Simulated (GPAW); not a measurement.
The O K edge of atom 4 in HgO (P3_121), with 2 Hg at 2.06 Å (bent, 107°, site symmetry 2), was computed in 3 ways: full core hole (charged cell), half core hole and no core hole. Program and functional: GPAW, LDA, without spin-orbit coupling, Gaussian full width 0.9 eV up to 4 eV, rising linearly to 3.5 eV at 25 eV; cells of 6 and 18 atoms (the run without a hole in the smaller).

Each run is counted from its own lowest empty level or Fermi level and scaled to a mean of 1 over its first 20 eV.

| E (eV) | run 1 | run 2 | run 3 |
| --- | --- | --- | --- |
| -2.0 | 0.00 | 0.00 | 0.00 |
| -1.4 | 0.00 | 0.00 | 0.00 |
| -0.8 | 0.01 | 0.01 | 0.01 |
| -0.2 | 0.22 | 0.20 | 0.19 |
| 0.4 | 0.81 | 0.59 | 0.52 |
| 1.0 | 1.69 | 1.37 | 1.00 |
| 1.6 | 2.29 | 1.87 | 1.59 |
| 2.2 | 2.78 | 2.59 | 1.94 |
| 2.8 | 2.15 | 2.89 | 2.80 |
| 3.4 | 1.67 | 2.17 | 2.55 |
| 4.0 | 1.05 | 1.53 | 2.25 |
| 4.6 | 1.11 | 1.35 | 1.72 |
| 5.2 | 1.09 | 1.25 | 1.42 |
| 5.8 | 1.48 | 1.73 | 1.85 |
| 6.4 | 1.13 | 1.31 | 1.69 |
| 7.0 | 0.70 | 0.82 | 1.04 |
| 7.6 | 0.54 | 0.60 | 0.71 |
| 8.2 | 0.48 | 0.52 | 0.53 |
| 8.8 | 0.52 | 0.55 | 0.56 |
| 9.4 | 0.56 | 0.57 | 0.60 |
| 10.0 | 0.52 | 0.50 | 0.51 |
| 10.6 | 0.50 | 0.49 | 0.46 |
| 11.2 | 0.57 | 0.56 | 0.53 |
| 11.8 | 0.60 | 0.59 | 0.58 |
| 12.4 | 0.57 | 0.55 | 0.57 |
| 13.0 | 0.54 | 0.52 | 0.54 |
| 13.6 | 0.57 | 0.54 | 0.54 |
| 14.2 | 0.63 | 0.58 | 0.54 |
| 14.8 | 0.68 | 0.60 | 0.52 |
| 15.4 | 0.70 | 0.61 | 0.52 |
| 16.0 | 0.74 | 0.62 | 0.54 |
| 16.6 | 0.80 | 0.65 | 0.59 |
| 17.2 | 0.90 | 0.72 | 0.65 |
| 17.8 | 1.02 | 0.82 | 0.72 |
| 18.4 | 1.14 | 0.92 | 0.77 |
| 19.0 | 1.22 | 1.01 | 0.82 |
| 19.6 | 1.28 | 1.08 | 0.88 |
| 20.2 | 1.33 | 1.17 | 0.99 |
| 20.8 | 1.39 | 1.26 | 1.12 |
| 21.4 | 1.42 | 1.32 | 1.24 |
| 22.0 | 1.39 | 1.33 | 1.29 |
| 22.6 | 1.28 | 1.26 | 1.25 |
| 23.2 | 1.12 | 1.12 | 1.13 |
| 23.8 | 0.94 | 0.95 | 0.96 |
| 24.4 | 0.79 | 0.79 | 0.79 |
| 25.0 | 0.67 | 0.66 | 0.66 |
| 25.6 | 0.60 | 0.58 | 0.57 |
| 26.2 | 0.56 | 0.54 | 0.53 |
| 26.8 | 0.55 | 0.52 | 0.51 |
| 27.4 | 0.56 | 0.52 | 0.50 |
| 28.0 | 0.57 | 0.52 | 0.50 |
| 28.6 | 0.59 | 0.53 | 0.50 |
| 29.2 | 0.62 | 0.54 | 0.50 |
| 29.8 | 0.64 | 0.56 | 0.51 |
| 30.4 | 0.66 | 0.58 | 0.52 |
| 31.0 | 0.68 | 0.59 | 0.53 |
| 31.6 | 0.70 | 0.60 | 0.53 |

Question: Which run is which?

Run 1: full core hole (charged cell) (area from −2 to 6 eV 9.7, main maxima 2.1 eV (2.84), 4.5 eV (1.11), 5.9 eV (1.49) and 21.4 eV (1.42)). Run 2: half core hole (area from −2 to 6 eV 10.4, main maxima 2.6 eV (2.94), 5.8 eV (1.73), 11.7 eV (0.59) and 21.8 eV (1.34)). Run 3: no core hole (area from −2 to 6 eV 10.5, main maxima 3.0 eV (2.88), 6.0 eV (1.94), 9.3 eV (0.61) and 22.1 eV (1.29)). With each curve scaled to its own mean, the area from −2 to 6 eV with the hole is 9.7 against 10.5, and the centre of weight from −1 to 20 eV moves by +0.8 eV (first and strongest maxima below 20 eV: 3.0 eV (2.88), 6.0 eV (1.94) and 9.3 eV (0.61) without the hole, 2.1 eV (2.84), 4.5 eV (1.11) and 5.9 eV (1.49) with it): the weight at the onset falls, probably as the absorber's own filled states drop away from the neighbours' empty ones and mix less with them.

Wall times in the study that this comes from, which may hold more runs than are used here (GPAW, LDA, HgO, cutoff 500 eV), all on 4 MPI ranks of Intel Xeon Platinum 8488C (Sapphire Rapids), shared host:

| run | atoms | k-mesh | spectrum's k-mesh | empty bands | core hole | wall time |
| --- | --- | --- | --- | --- | --- | --- |
| SCF | 6 | 8×8×3 | – | – | – | 55 s |
| core-level spectrum | 6 | 8×8×3 | 5×5×2 | 63 | – | 59 s |
| core-level spectrum | 18 | 2×2×2 | 3×3×2 | 181 | FCH | 3 min |
| core-level spectrum | 18 | 2×2×2 | 3×3×2 | 181 | HCH | 3.2 min |

[Hosts, paths, dates, database ids (printed as entryN), source tags and the programs' standing remarks are cut or masked in the printed files.]

[Lists of maxima count a maximum above −3 eV only where it reaches 4 % of the highest in the window and stands out from its surroundings by 2 % of it (1.5 % where it reaches 55 %); shoulders and weaker maxima are passed over, and of the rest the first, up to two pre-edge ones and the few strongest are named.]
